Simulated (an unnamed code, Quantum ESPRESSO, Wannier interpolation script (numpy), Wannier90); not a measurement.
# FeNi3 in the unnamed code and in Quantum ESPRESSO with Wannier90, part 2 of 2

Aim: run one cell of FeNi3 through two programs and see how far the Hall conductivities agree.

unnamed code, and Quantum ESPRESSO with Wannier90; PBE, plane waves, spinors with spin–orbit coupling; Wannier interpolation.

So far. Step 4 (Sums over the zone): On the meshes from coarse to fine the Hall conductivity along the spin axis at 300 K reads 47, 293 and 225 S/cm. The last step changes it by about 30 %, so the sum is not converged. Step 5 (The state with spin–orbit coupling, Quantum ESPRESSO): The run ends ferromagnetic, in the typed pattern.

## 8. Wannier90

Level of this step: PBE plane-wave DFT on spinors with spin-orbit coupling, PseudoDojo norm-conserving fully relativistic potentials; Wannier functions (Wannier90).

The subspace is chosen for smoothness across the zone with the frozen states kept; with no localisation steps the functions are the projections of the trial orbitals on that subspace.

w.win reads:

```
num_wann = 72
num_bands = 146
exclude_bands = 1-32
dis_win_max = 72.49
dis_froz_max = 21.6
dis_num_iter = 100
dis_conv_tol = 1e-7
dis_mix_ratio = 0.8
num_iter = 0
conv_tol = 1e-6
conv_window = 4
num_print_cycles = 50
guiding_centres = true
spinors = true
spn_formatted = true
write_u_matrices = true
begin projections
f=0.000000,0.000000,0.000000:s;p;d
f=0.000000,0.500000,0.500000:s;p;d
f=0.500000,0.000000,0.500000:s;p;d
f=0.500000,0.500000,0.000000:s;p;d
end projections
begin unit_cell_cart
ang
 3.54500000 0.00000000 0.00000000
 0.00000000 3.54500000 0.00000000
 0.00000000 0.00000000 3.54500000
end unit_cell_cart
begin atoms_frac
Fe 0.00000000 0.00000000 0.00000000
Ni 0.00000000 0.50000000 0.50000000
Ni 0.50000000 0.00000000 0.50000000
Ni 0.50000000 0.50000000 0.00000000
end atoms_frac
mp_grid = 4 4 4
begin kpoints
 0.0000000000 0.0000000000 0.0000000000
 0.0000000000 0.0000000000 0.2500000000
 0.0000000000 0.0000000000 0.5000000000
 ... (the rest of the uniform mesh)
end kpoints
```

The run is started by

```bash
> OMP_NUM_THREADS=1 mpirun -n 8 wannier90.x w > wannier90.out
```

Log:

```text
[excerpt: banners, tables of k-points and intermediate centres left out]
                                    SYSTEM
                                    ------
                              Lattice Vectors (Ang)
                    a_1     3.545000   0.000000   0.000000
                    a_2     0.000000   3.545000   0.000000
                    a_3     0.000000   0.000000   3.545000
                   Unit Cell Volume:      44.55010  (Ang^3)
                        Reciprocal-Space Vectors (Ang^-1)
                    b_1     1.772408   0.000000   0.000000
[...]
 All done: wannier90 exiting
```

This step gave:

```
gauge-invariant spread : 36.21 Å²
diagonal spread        : 3.17e-6 Å²
off-diagonal spread    : 31.18 Å²
total spread           : 67.39 Å²
```

Interpolated by postw90 (geninterp) along a path through the zone, the model misses the run's bands near the Fermi energy by 6.8 meV r.m.s. (104 meV at most).

## 9. Berry-phase sums

The same sums are made on Wannier90's model.

A script takes Wannier90's subspace and gauge as they are, with no iterations of its own, and reads the exact spin matrices. Pairs of states closer than 0.02 eV are damped in the spin and orbital sums (the key broadening serves the optics alone). Meshes are rounded to multiples of the Wannier mesh, and the results are averaged over the point group, which imposes its zeros and equalities. Vectors are given as (σ_yz, σ_zx, σ_xy). The axis is that of the majority spin, which the programs print as a positive magnetization (up less down electrons); the magnetic moment of electrons points against their spin, so papers that count along it give the other sign.

berry.in reads:

```
seed = w
model = wannier90
reduce_mesh = true
fermi_energy = 18.60232
temperature = 300
threads = 8
electrons = 38
moments = 2.112 2.112 -0.000  0.501 0.501 -0.000  0.501 0.501 0.000  0.501 0.501 -0.000
meshes = 16 16 16  32 32 32  52 52 52
outer_window = 9.24 72.49
frozen_window = 9.24 21.6
broadening = 0.2
plane = -0.5 -0.0 -0.5  1 0 0  0 0 1
plane_points = 61
node_window = 0.2
node_mesh = 10
```

The run is started by

```bash
> python berry.py berry.in
```

Log:

```text
Wannier interpolation of Berry-phase quantities

 bands 146, functions 72, k-points 64 (4 4 4), neighbours 6
 states in the outer window: 136 to 144; frozen: 44 to 48
 subspace: Omega_I = 36.2069 A^2 [...]; least singular value of the projections 2.76e-01; [...]; share on the trial orbitals 0.9763
 total spread 67.3852 A^2
   n      centre (A)                     spread (A^2)
   1    0.0000    0.0000    0.0000     1.6357
   2    0.0000    0.0000    0.0000     1.6357
   3    0.0000    0.0000    0.0000     1.5460
   4    0.0000    0.0000    0.0000     1.5460
   5    0.0000    0.0000    0.0000     1.5460
   6    0.0000    0.0000    0.0000     1.5460
[...]
sums are averaged over 8 operations of the point group (4 with time reversal)
 Fermi level of the model for 38 electrons at 300 K: 18.6087 eV (+6 meV from the typed one)
 model ready after 27 s

 anomalous Hall conductivity at the Fermi level (S/cm)
   mesh            T = 0: yz          zx          xy    |  T: yz          zx          xy       seconds   points summed
   16   16   16         40.1        40.1         0.0  |        27.8        27.8         0.0      16.2      4096
   32   32   32        252.3       252.3         0.0  |       493.0       493.0         0.0      27.1      6720
   52   52   52        395.8       395.8         0.0  |       104.1       104.1         0.0      82.4     21952
 mesh 16 16 16: spin Hall z:xy x:yz y:zx    1475.5     793.6     667.7; orbital    1215.3    1178.9    1149.5; Nernst  -0.218  -0.218   0.000
 mesh 32 32 32: spin Hall z:xy x:yz y:zx    1754.9     863.8     872.7; orbital    1201.3    1146.5    1137.4; Nernst   1.023   1.023   0.000
 mesh 52 52 52: spin Hall z:xy x:yz y:zx    1648.1     819.9     844.9; orbital    1204.5    1152.4    1139.1; Nernst  -0.244  -0.244   0.000
 largest part removed by the averaging on the shifted mesh 16 16 16 (noise of model and mesh): ahc 15, shc 271, ohc 27

 at the Fermi level, T = 300 K: states below 38.000, density of states 3.410 /eV a cell
 anomalous Nernst conductivity yz zx xy (A/(m K)):    -0.244    -0.244     0.000
 plasma energies xx yy zz (eV):    5.610    5.610    5.626
 spin moment of the model (muB):    3.501    3.501    0.000
 orbital moment about the atoms (muB):   0.1426   0.1426   0.0000
 spin Hall conductivity ((hbar/e) S/cm); rows current, columns field
   x         0.0        0.0      623.8
             0.0        0.0      819.9
          -631.4     -844.9        0.0
   y         0.0        0.0     -819.9
             0.0        0.0     -623.8
           844.9      631.4        0.0
   z        16.8     1648.1        0.0
         -1648.1      -16.8        0.0
             0.0        0.0        0.0
 orbital (atom-centred) Hall conductivity ((hbar/e) S/cm); rows current, columns field
   x         0.0        0.0        7.5
             0.0        0.0     1152.4
           -41.3    -1139.1        0.0
   y         0.0        0.0    -1152.4
             0.0        0.0       -7.5
          1139.1       41.3        0.0
   z       -23.1     1204.5        0.0
         -1204.5       23.1        0.0
             0.0        0.0        0.0
[...]
curvature map on 61 x 61 points: largest |Omega| x y z (A^2)     1004.3      118.0      673.7

 touching points of neighbouring bands within 0.2 eV: 18 found (72 s; the search isn't exhaustive)
    k (fractional)              lower band  E-EF (eV)  Chern number
   0.0238  -0.0238  -0.0806       35       0.092 line or unresolved
   0.1113   0.0175   0.0000       35      -0.028       -1
   0.0175   0.1113   0.0000       35      -0.028       -1
  -0.4851  -0.4851  -0.5000       41       0.091       +1
   0.0739  -0.0739   0.0340       35      -0.002 line or unresolved
  -0.0739   0.0739   0.0340       35      -0.002 line or unresolved
   0.0183  -0.0183   0.0896       35       0.063 line or unresolved
  -0.0691  -0.0691  -0.5000       39       0.008 line or unresolved
  -0.4282  -0.5000   0.2336       38      -0.068 line or unresolved
  -0.5000  -0.4282   0.2336       38      -0.068 line or unresolved
   0.4787   0.4787   0.4047       38      -0.086 line or unresolved
   0.3943  -0.4736   0.4733       38      -0.016 line or unresolved
  -0.4736   0.3943   0.4733       38      -0.016 line or unresolved
  -0.4026  -0.4028   0.4489       38       0.083 line or unresolved
   0.4282   0.5000  -0.2336       38      -0.068 line or unresolved
   0.5000   0.4282  -0.2336       38      -0.068 line or unresolved
  -0.0176   0.0176  -0.4647       39      -0.041 line or unresolved
   0.0176  -0.0176  -0.4647       39      -0.041 line or unresolved

 done after 266 s
```

It took 4.4 min on 8 threads; peak memory 0.99 GiB; 21 min of CPU time.

The model follows the run's bands within 1.5 eV of the Fermi energy to 6.8 meV r.m.s. and 104 meV at worst, inside the 50 and 400 meV that were set as limits.

On the meshes from coarse to fine the Hall conductivity along the spin axis at 300 K reads 39, 697 and 147 S/cm. The last step changes it by about 374 %, so the sum is not converged.

## 10. The two chains compared

Potentials: norm-conserving in the unnamed code, norm-conserving in Quantum ESPRESSO (the same PseudoDojo files). Cutoffs 1070 and 1129.3 eV, self-consistent meshes 6×6×6 and 6×6×6, smearing 0.05 and 0.05 eV.

```
                                              quantity   unnamed  Quantum ESPRESSO
          Hall conductivity along the spin axis (S/cm)       225               147
miss along the path near the Fermi energy, r.m.s. (eV)  0.006221            0.0068
```

The runs together, line yz. Table of anomalous Hall conductivity, yz by shift of the Fermi energy, zero at the neutral filling:

| shift of the Fermi energy (eV) | unnamed code (S/cm) | Quantum ESPRESSO (S/cm) |
| --- | --- | --- |
| -1.50 | -561 | -524 |
| -1.40 | -310 | -495 |
| -1.30 | 230 | 232 |
| -1.20 | -499 | -556 |
| -1.10 | -1515 | -1413 |
| -1.00 | -2168 | -2104 |
| -0.90 | -1534 | -1627 |
| -0.80 | -412 | -475 |
| -0.65 | -366 | -140 |
| -0.55 | -483 | -502 |
| -0.45 | -95.8 | -201 |
| -0.35 | -269 | -270 |
| -0.25 | -153 | -61.4 |
| -0.15 | -118 | 17.8 |
| -0.05 | 123 | 88.1 |
| 0.00 | 159 | 104 |
| 0.05 | 216 | 115 |
| 0.15 | 257 | 86.4 |
| 0.25 | 251 | 31.8 |
| 0.35 | -367 | -319 |
| 0.45 | -107 | -475 |
| 0.55 | 1504 | 1110 |
| 0.65 | -114 | -250 |
| 0.80 | 500 | 574 |
| 0.90 | 78.4 | 146 |
| 1.00 | 23.8 | -19.1 |
| 1.10 | 81.2 | 0.2 |
| 1.20 | 246 | 189 |
| 1.30 | 235 | 384 |
| 1.40 | 110 | 3032 |
| 1.50 | 108 | 1253 |

## 11. What came out

| Item | Value |
| --- | --- |
| Hall conductivity along the spin axis, the unnamed code | 225 S/cm |
| Hall conductivity along the spin axis, Quantum ESPRESSO | 147 S/cm |

**Reading.** The Hall conductivities, 225 and 147, differ by 35 % of the larger, which lies inside the last mesh step of the sums (550), so no difference between the programs is shown. In doubt for the unnamed code: the Hall value (not converged in the mesh). A shift of the Fermi energy by ±0.1 eV moves the largest component of the unnamed-code model between -61.4 and 254 S/cm, so doping, disorder or another functional can change it much. In doubt for Quantum ESPRESSO: the Hall value (not converged in the mesh). Over the scan the two curves (yz) lie furthest apart at a shift of 1.40 eV (110 against 3032), which is 96 % of the larger curve's peak. Both models are summed by one script on like meshes, so this tests the states and the Wannier functions, not the sum. The spin operators differ too: projected for the unnamed code, exact for Quantum ESPRESSO. postw90, at 0 K, on coarse meshes and at the typed Fermi energy, gives a Hall vector of (939, 939, 0) S/cm on 16×16×16; sums at 0 K on such meshes scatter widely, and this one lies far from the dense value. The self-consistent runs give net moments of 4.94 and 4.94 μB a cell. No headline spin Hall value is taken, since the listed components don't have their spin along these moments. Only the intrinsic part is computed; wherever there are carriers, scattering adds side-jump and skew parts of either sign. The typed magnetic state was kept; it was not shown to be the lowest, and a real sample may order otherwise.

[Logs and program files are shortened in this print: banners, set-up blocks, solver, clock and traceback lines can be left out without a mark of their own.]

[Logs are printed without paths, hosts, clocks, repeated set-up lines and the standing remarks that a program may print on its own settings, such as how far it seeks lower states.]

[Hosts, paths, dates, database ids (printed as entryN), source tags and the programs' standing remarks are cut or masked in the printed files.]

[Where a cell is said to come from a database of computed structures, the database is the Materials Project.]

[Lattice constants of own cells that a recipe calls measured were typed without a cited source.]

[This study's Quantum ESPRESSO runs used version 7.5.]
